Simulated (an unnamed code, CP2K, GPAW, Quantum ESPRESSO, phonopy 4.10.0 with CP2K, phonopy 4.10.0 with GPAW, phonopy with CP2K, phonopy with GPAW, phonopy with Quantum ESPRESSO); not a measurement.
# C (Diamond): phonons from several programs, part 3 of 4

Wanted: supercells of C (Diamond) of one size, with several sources of forces.

unnamed code; DFT LDA, scalar-relativistic, plane waves, PAW (first level; the others are named where they enter).

So far, highest frequency (cm⁻¹): step 9 (force constants by phonopy, Quantum ESPRESSO LDA (own cell)) 1353.

## 13. Force constants by phonopy, GPAW LDA (own cell)

Level of this step: DFT LDA, scalar-relativistic, plane waves, GPAW PAW setups (phonopy 4.10.0 with GPAW).

Input file phonons.py:

```python
import numpy as np
import phonopy

ph = phonopy.load('phonopy_disp.yaml', produce_fc=False, is_nac=False)
f = np.load('forces.npy')
ph.forces = f - f.mean(axis=1, keepdims=True)
ph.produce_force_constants()
ph.symmetrize_force_constants()
ph.run_mesh([2, 2, 2], is_gamma_center=True)
for q, w, x in zip(ph.mesh.qpoints, ph.mesh.weights, ph.mesh.frequencies):
    print('q', np.round(q, 4), 'weight', w, 'THz', np.round(x, 3))
ph.run_mesh([15, 15, 15], is_gamma_center=True)
ph.run_thermal_properties(temperatures=[100, 300], cutoff_frequency=0.05)
for t, F, S, C in zip(*ph.thermal_properties.thermal_properties):
    print(f'T {t:.0f} K  F {F:.3f} kJ/mol  S {S:.3f} J/K/mol  Cv {C:.3f} J/K/mol')
```

Launch:

```console
python phonons.py
```

What it wrote:

```text
q [0. 0. 0.] weight 1 THz [-0.    -0.     0.    39.787 39.787 39.787]
q [-0.5  0.   0. ] weight 4 THz [16.495 16.495 32.425 37.034 37.034 37.976]
q [-0.5 -0.5  0. ] weight 3 THz [23.619 23.619 33.061 33.061 36.652 36.652]
T 100 K  F 35.435 kJ/mol  S 0.206 J/K/mol  Cv 0.683 J/K/mol
T 300 K  F 35.010 kJ/mol  S 5.261 J/K/mol  Cv 12.611 J/K/mol
```

Numbers from this step:

| Property | Result |
| --- | --- |
| highest optical zone-centre mode (no LO-TO term) | 1327 cm⁻¹ |
| lowest optical zone-centre mode | 1327 cm⁻¹ |
| lowest mode on the q mesh (acoustic ones at the zone centre apart) | 550.2 cm⁻¹ |

No LO-TO term; unit eigenvectors of the mass-weighted matrix. Modes at Γ:

```
mode  frequency (cm⁻¹)  symmetry
   1               0.0       T1u
   2               0.0       T1u
   3               0.0       T1u
   4            1327.1       T2g
   5            1327.1       T2g
   6            1327.1       T2g
```

Frequencies (cm⁻¹) at each irreducible wavevector; negative means imaginary. Frequencies by wavevector:

```
q (fractions)  star  mode 1  mode 2  mode 3  mode 4  mode 5  mode 6
        0 0 0     1       0       0       0    1327    1327    1327
     -0.5 0 0     4   550.2   550.2    1082    1235    1235    1267
  -0.5 -0.5 0     3   787.8   787.8    1103    1103    1223    1223
```

Phonopy, no LO-TO term. The phonon branches at the labelled points (cm⁻¹):

```
    point  branch 1  branch 2  branch 3  branch 4  branch 5  branch 6
        Γ         0         0         0      1327      1327      1327
  halfway       483       483       743      1256      1256      1355
        X       788       788      1103      1103      1223      1223
  halfway       772       842      1092      1114      1193      1229
        U       726       951      1062      1125      1144      1240
jump to K       726       951      1062      1125      1144      1240
  halfway       431       558       766      1270      1276      1320
        Γ         0         0         0      1327      1327      1327
  halfway       369       369       692      1288      1288      1338
        L       550       550      1082      1235      1235      1267
  halfway       646       777      1088      1164      1216      1236
        W       865       865      1101      1101      1179      1179
  halfway       824       824      1103      1103      1202      1202
        X       788       788      1103      1103      1223      1223
```

The phonon branches as a text plot (rows in cm⁻¹):

```
   1327 |***********            ****************
   1270 |    ***    *     ********          *********
   1214 |       **   *****   **                  *********  *****
   1157 |         ***   *****                         *  ***
   1101 |          ****** **                     ****************
   1044 |         *      ***                    *
    988 |                 ****
    931 |        *       *  * *                *         *
    875 |               *      *              *        ** ***
    819 |       *     **     *                               ***
    762 |      *   *******    * *            *        * **      *
    706 |         *       **                *        * *
    649 |     *  *          *  * *                  * *
    593 |                    *             *       ***
    536 |    *  *             * * *             ****
    480 |      *               * *        *   **
    423 |     *                 *  *         *
    367 |   *                    **      *  *
    310 |    *                    * *      *
    254 |  **                      *    * *
    198 |                          **    *
    141 | **                        *** *
     85 | *                          **
     28 |*                             *
         Γ           X  U|K            Γ         L        W     X
```

The highest mode goes from 1351 cm⁻¹ in the first level to 1355 cm⁻¹, in a cell 0.1 % smaller, which alone would push it that way.

## 14. Side by side: unnamed-code LDA and GPAW LDA 600 (own cell)

Modes are paired by rank here, not by symmetry.

Numbers from this step:

```
root-mean-square difference             : 3.58 cm⁻¹
largest difference                      : 5.48 cm⁻¹
root-mean-square difference on the path : 3.2 cm⁻¹
largest difference on the path          : 5.5 cm⁻¹
```

The 12 of 15 modes that differ most. Frequencies side by side:

```
q (reciprocal lattice)  mode  unnamed LDA (cm⁻¹)  GPAW LDA 600 (own cell) (cm⁻¹)
                 0 0 0     4               1323                            1327
                 0 0 0     5               1323                            1327
                 0 0 0     6               1323                            1327
              0 0 -0.5     3               1076                            1082
              0 0 -0.5     4               1231                            1235
              0 0 -0.5     5               1231                            1235
              0 0 -0.5     6               1265                            1267
           0 -0.5 -0.5     1              788.4                           787.8
           0 -0.5 -0.5     3               1097                            1103
           0 -0.5 -0.5     4               1097                            1103
           0 -0.5 -0.5     5               1219                            1223
           0 -0.5 -0.5     6               1219                            1223
```

Lines: unnamed-code LDA. Phonon branches along the path, in cm⁻¹:

```
  point  branch 1  branch 2  branch 3  branch 4  branch 5  branch 6
      Γ         0         0         0      1323      1323      1323
halfway       482       482       741      1252      1252      1351
      X       788       788      1097      1097      1220      1220
halfway       773       843      1087      1108      1190      1225
      U       726       952      1058      1121      1138      1236
      K       726       952      1058      1121      1138      1236
halfway       432       557       764      1266      1272      1316
      Γ         0         0         0      1323      1323      1323
halfway       369       369       690      1284      1284      1334
      L       551       551      1076      1231      1231      1266
halfway       646       776      1083      1161      1213      1232
      W       865       865      1098      1098      1174      1174
halfway       825       825      1098      1098      1198      1198
      X       788       788      1097      1097      1220      1220
```

The same for GPAW LDA 600 (own cell):

```
point  branch 1  branch 2  branch 3  branch 4  branch 5  branch 6
    Γ         0         0         0      1327      1327      1327
    X       788       788      1103      1103      1223      1223
    U       726       951      1062      1125      1144      1240
    K       726       951      1062      1125      1144      1240
    Γ         0         0         0      1327      1327      1327
    L       550       550      1082      1235      1235      1267
    W       865       865      1101      1101      1179      1179
    X       788       788      1103      1103      1223      1223
```

The first set of phonon branches as a text plot (rows in cm⁻¹):

```
   1327 |***********            ****************
   1270 |    ***    *       *******        **********
   1214 |       **   ******* **                 **********   ****
   1157 |         ***   *****                         * *****
   1101 |          ****** **                     ****************
   1044 |         *      ***
    988 |                 ****                  *
    931 |        *       *  * *                *         *
    875 |               *                     *        ** ***
    819 |       *     **     * *                             ***
    762 |      *   *******    * *            *        * **      *
    706 |         *       **                *        * *
    649 |     *  *          *  * *                  * *
    593 |                    *             *       ***
    536 |    *  *             * * *             ****
    480 |      *               * *        *   **
    423 |     *                 *  *         *
    367 |   *                    **      *  *
    310 |    *                    * *      *
    254 |  **                      *    * *
    198 |                          **    *
    141 | **                        *** *
     85 | *                          **
     28 |*                             *
         Γ           X   K             Γ         L        W     X
```

Differences on the mesh leave out the acoustic modes at Γ and count each listed wavevector once.

The largest difference on the solved modes is 5.5 cm⁻¹, 0.41 % of the first level's highest frequency, between 1097 and 1103 cm⁻¹ as paired by rank.

## 15. Displaced cells, CP2K LDA SZV-MOLOPT-SR-GTH

Gaussian orbitals (SZV-MOLOPT-SR-GTH) carry the states and a plane-wave grid the density; both limit the forces.

This step: DFT LDA, Gaussian and plane waves, SZV-MOLOPT-SR-GTH basis, GTH pseudopotentials (CP2K 2026.2).

Input file forces.py:

```python
import os
import numpy as np
from ase.io import read, write
from ase.units import Rydberg
from ase.calculators.cp2k import CP2K
from glob import glob

INP = '''&FORCE_EVAL
 &DFT
  &XC
   &XC_FUNCTIONAL PADE
   &END
  &END
  &MGRID
   REL_CUTOFF 60
  &END
  &QS
   EPS_DEFAULT 1E-12
  &END
  &KPOINTS
   SCHEME MONKHORST-PACK 2 2 2
   GAMMA_CENTERED T
  &END
  &SCF
   EPS_SCF 2E-8
   SCF_GUESS ATOMIC
   ADDED_MOS 32
   &DIAGONALIZATION
   &END
   &MIXING
    METHOD BROYDEN_MIXING
    ALPHA 0.2
    NBUFFER 10
   &END
   &SMEAR
    METHOD FERMI_DIRAC
    ELECTRONIC_TEMPERATURE 300
   &END
  &END
 &END
&END'''

def calculator(label):
    return CP2K(command='mpirun -n 4 cp2k.psmp -s', label=label, xc=None, basis_set='SZV-MOLOPT-SR-GTH', basis_set_file='BASIS_MOLOPT',
                potential_file='GTH_POTENTIALS', pseudo_potential='GTH-PADE', cutoff=800 * Rydberg, max_scf=200,
                stress_tensor=False, print_level='MEDIUM', inp=INP)

forces = []
for name in sorted(glob('POSCAR-*')):
    atoms = read(name, format='vasp')
    atoms.calc = calculator(name.replace('POSCAR', 'disp'))
    forces.append(atoms.get_forces())
    print(name, 'energy', round(atoms.get_potential_energy(), 6), 'eV  largest force', round(float(abs(forces[-1]).max()), 5), 'eV/A', flush=True)
    atoms.calc.close()
np.save('forces.npy', np.array(forces))
```

Input file POSCAR:

```
C 
 1.0000000000000000
    -1.7658712177463827   -0.0000000000000000    1.7658712177463827
    -0.0000000000000000    1.7658712177463827    1.7658712177463827
    -1.7658712177463827    1.7658712177463827   -0.0000000000000000
 C  
   2
Direct
  0.4999999999999999  0.4999999999999999  0.4999999999999999
  0.2500000000000000  0.2500000000000000  0.2499999999999999
```

Input file displace.py:

```python
import phonopy
from phonopy.interface.calculator import read_crystal_structure, write_supercells_with_displacements

cell, info = read_crystal_structure('POSCAR', interface_mode='vasp')
ph = phonopy.Phonopy(cell, supercell_matrix=[2, 2, 2], primitive_matrix='P')
ph.generate_displacements(distance=0.03)
write_supercells_with_displacements('vasp', ph.supercell, ph.supercells_with_displacements)
ph.save('phonopy_disp.yaml')
print(len(ph.supercells_with_displacements), 'displaced supercells of', len(ph.supercell), 'atoms')
```

Launch:

```console
python displace.py
python forces.py
```

What it wrote:

```text
POSCAR-001 energy -2478.36734 eV  largest force 1.28813 eV/A
```

Worked out from the results:

```
net force left over, by displaced cell : 1.00e-5 eV/Å
```

The largest force component is 1.3 eV/Å.

## 16. From forces to phonons, CP2K LDA SZV-MOLOPT-SR-GTH

phonons.py is that of step 13.

Launch:

```console
python phonons.py
```

What it wrote:

```text
q [0. 0. 0.] weight 1 THz [ 0.     0.     0.    45.165 45.165 45.165]
q [-0.5  0.   0. ] weight 4 THz [18.529 18.529 37.102 42.299 42.452 42.452]
q [-0.5 -0.5  0. ] weight 3 THz [27.1   27.1   38.765 38.765 40.704 40.704]
T 100 K  F 40.297 kJ/mol  S 0.133 J/K/mol  Cv 0.447 J/K/mol
T 300 K  F 39.998 kJ/mol  S 3.840 J/K/mol  Cv 9.778 J/K/mol
```

Numbers from this step:

| Quantity | Value |
| --- | --- |
| highest optical zone-centre mode (no LO-TO term) | 1507 cm⁻¹ |
| lowest optical zone-centre mode | 1507 cm⁻¹ |
| lowest mode on the q mesh (acoustic ones at the zone centre apart) | 618.1 cm⁻¹ |

No LO-TO term; unit eigenvectors of the mass-weighted matrix. Modes at Γ:

```
mode  frequency (cm⁻¹)  symmetry
   1               0.0       T1u
   2               0.0       T1u
   3               0.0       T1u
   4            1506.5       T2g
   5            1506.5       T2g
   6            1506.5       T2g
```

Frequencies (cm⁻¹) at each irreducible wavevector; negative means imaginary. Frequencies by wavevector:

```
q (fractions)  star  mode 1  mode 2  mode 3  mode 4  mode 5  mode 6
        0 0 0     1       0       0       0    1507    1507    1507
     -0.5 0 0     4   618.1   618.1    1238    1411    1416    1416
  -0.5 -0.5 0     3     904     904    1293    1293    1358    1358
```

The highest mode goes from 1351 cm⁻¹ in the first level to 1524 cm⁻¹ in the same cell.

## 17. Side by side: unnamed-code LDA and CP2K LDA SZV-MOLOPT-SR-GTH 800

Modes are paired by rank here, not by symmetry.

Numbers from this step:

- root-mean-square difference: 156.4 cm⁻¹
- largest difference: 195.7 cm⁻¹
- root-mean-square difference on the path: 145.4 cm⁻¹
- largest difference on the path: 195.8 cm⁻¹

The 12 of 15 modes that differ most. Frequencies side by side:

```
q (reciprocal lattice)  mode  unnamed LDA (cm⁻¹)  CP2K LDA SZV-MOLOPT-SR-GTH 800 (cm⁻¹)
                 0 0 0     4               1323                                   1507
                 0 0 0     5               1323                                   1507
                 0 0 0     6               1323                                   1507
              0 0 -0.5     3               1076                                   1238
              0 0 -0.5     4               1231                                   1411
              0 0 -0.5     5               1231                                   1416
              0 0 -0.5     6               1265                                   1416
           0 -0.5 -0.5     1              788.4                                    904
           0 -0.5 -0.5     3               1097                                   1293
           0 -0.5 -0.5     4               1097                                   1293
           0 -0.5 -0.5     5               1219                                   1358
           0 -0.5 -0.5     6               1219                                   1358
```

(Continued in part 4 of 4.)

[Host names and launcher messages were left out of these logs when they were recorded.]

[Logs are printed without paths, hosts, clocks, repeated set-up lines and the standing remarks that a program may print on its own settings, such as how far it seeks lower states.]

[Hosts, paths, dates, database ids (printed as entryN), source tags and the programs' standing remarks are cut or masked in the printed files.]

[This study's Quantum ESPRESSO runs used version 7.5.]
